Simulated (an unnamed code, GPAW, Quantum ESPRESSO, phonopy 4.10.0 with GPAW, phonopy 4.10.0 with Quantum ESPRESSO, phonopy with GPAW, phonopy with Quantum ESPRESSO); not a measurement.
## ZrB2 (P6/mmm): what a setting does to phonons from forces

Which setting is enough for the force constants of ZrB2 (P6/mmm)?

Main program and level: Quantum ESPRESSO 7.5; DFT LDA, scalar-relativistic, plane waves, JTH PAW pseudopotentials (first level).

## (1) The structure

It takes space group P6/mmm (No. 191, hexagonal). Conventional cell: a = 3.170 Å, b = 3.170 Å, c = 3.533 Å, α = 90.00°, β = 90.00°, γ = 120.00°. Nearest to Zr lie 12 B at 2.54 Å. B has 3 B at 1.83 Å and 6 Zr at 2.54 Å nearest. Farther neighbours are not listed.

Coordinates:

```cif
data_structure
_symmetry_space_group_name_H-M 'P 1'
_symmetry_Int_Tables_number 1
_cell_length_a 3.1700
_cell_length_b 3.1700
_cell_length_c 3.5330
_cell_angle_alpha 90.000
_cell_angle_beta 90.000
_cell_angle_gamma 120.000
_cell_volume 30.75
loop_
_atom_site_label
_atom_site_type_symbol
_atom_site_fract_x
_atom_site_fract_y
_atom_site_fract_z
_atom_site_occupancy
Zr1 Zr 0.00000 0.00000 0.00000 1
B2 B 0.33333 0.66667 0.50000 1
B3 B 0.66667 0.33333 0.50000 1
```

## (2) A probe with smearing

A cheap run with smearing and empty bands tells whether the crystal has a gap, which sets the smearing width and the k meshes later on.

This step: DFT LDA, scalar-relativistic, plane waves, PAW; PAW set soft_1 (unnamed code).

input.yaml reads:

```yaml
crystal:
  lattice:
    - [3.17, 0.0, 0.0]
    - [-1.585, 2.74530053, 0.0]
    - [0.0, 0.0, 3.533]
  atoms:
    - { symbol: Zr, position: [0.0, 0.0, 0.0] }
    - { symbol: B, position: [0.3333333333, 0.6666666667, 0.5] }
    - { symbol: B, position: [0.6666666667, 0.3333333333, 0.5] }
kpoints:
  mp_grid: { grid: [6, 6, 6] }
hamiltonian:
  xc: lda
  pseudopotentials: { kind: paw, paw: { folder: soft_1 }, xc_functional: pbe }
scf:
  occupations: { method: gaussian, width: 0.1 }
output:
  forces: true
  stress: true
  eigenvalues: true
```

The run is started by

```console
> dft run input.yaml --threads 4 --pin off --max-ram 9216MiB --backend cpu --events-out ev --progress --plain --runs-dir out
```

The runs that follow: the level's own cell, Quantum ESPRESSO LDA; forces on displaced atoms, Quantum ESPRESSO LDA (own cell); from forces to phonons, Quantum ESPRESSO LDA (own cell); displaced cells, cutoff 800 eV; from forces to phonons, cutoff 800 eV; side by side: Quantum ESPRESSO LDA JTH PAW 40 (own cell) and GPAW LDA 800; displaced cells, cutoff 200 eV; from forces to phonons, cutoff 200 eV; side by side: Quantum ESPRESSO LDA JTH PAW 40 (own cell) and GPAW LDA 200; forces on displaced atoms, cutoff 300 eV; from forces to phonons, cutoff 300 eV; the two compared: Quantum ESPRESSO LDA JTH PAW 40 (own cell) and GPAW LDA 300; forces on displaced atoms, cutoff 400 eV; force constants by phonopy, cutoff 400 eV; side by side: Quantum ESPRESSO LDA JTH PAW 40 (own cell) and GPAW LDA 400; displaced cells, cutoff 550 eV; force constants by phonopy, cutoff 550 eV; side by side: Quantum ESPRESSO LDA JTH PAW 40 (own cell) and GPAW LDA 550; all levels side by side. Settings of the main run: X LDA, P JTH PAW, cutoff 40 Ry, smearing width 0.00735 Ry, 15×15×12 k-mesh, own relaxed cell on, 1×1×1 supercell, displacement 0.02 Å, n displaced cells 2.

Q: Predict the highest and lowest optical mode, Quantum ESPRESSO LDA JTH PAW 40 (own cell); and highest optical zone-centre mode (first level).

Beside GPAW LDA 800, GPAW LDA 400 and GPAW LDA 550 hold all modes within the tolerance of 8 cm⁻¹, while GPAW LDA 200 moves one by 128.4 cm⁻¹. Against the plane-wave reference GPAW LDA 800 misses by 0.36 % of its highest frequency (root mean square), an offset that the series doesn't resolve (program, basis, potentials). With Quantum ESPRESSO LDA the optical modes of ZrB2 at the zone centre run from 469 to 796 cm⁻¹, so it is stable at Γ.

* highest and lowest optical mode, Quantum ESPRESSO LDA JTH PAW 40 (own cell): 796 and 468 cm⁻¹
* highest and lowest optical mode, GPAW LDA 800: 797 and 466 cm⁻¹
* highest and lowest optical mode, GPAW LDA 200: 925 and 470 cm⁻¹
* highest and lowest optical mode, GPAW LDA 300: 766 and 468 cm⁻¹
* highest and lowest optical mode, GPAW LDA 550: 797 and 466 cm⁻¹
* highest optical zone-centre mode (no LO-TO term) (first level): 796.0 cm⁻¹

No row of the table has an imaginary mode at the zone centre; other wavevectors were not solved. All members share one cell. These are harmonic frequencies at zero temperature: anharmonic shifts and linewidths and thermal expansion are left out. In a metal the frequencies hang on the k mesh and the smearing, most of all near Kohn anomalies. The unnamed code's run uses PAW files made for PBE under another functional. The electrons are smeared by 0.1 eV in the forces, which acts like an electron temperature; in a metal or semimetal, modes can move by several per cent with it and with the k mesh.

Wall times in the study that this comes from, which may hold more runs than are used here (LDA, ZrB2, 3 atoms), on shared hosts:

| program | run | k-mesh | cutoff | supercell | hardware | runs | wall time |
| --- | --- | --- | --- | --- | --- | --- | --- |
| unnamed code | SCF | 6×6×6 | 420 eV | – | 4 threads of Arm Neoverse V2 | 1 | 0.94 s |

[Host names and launcher messages were left out of these logs when they were recorded.]

[Logs are printed without paths, hosts, clocks, repeated set-up lines and the standing remarks that a program may print on its own settings, such as how far it seeks lower states.]

[Hosts, paths, dates, database ids (printed as entryN), source tags and the programs' standing remarks are cut or masked in the printed files.]
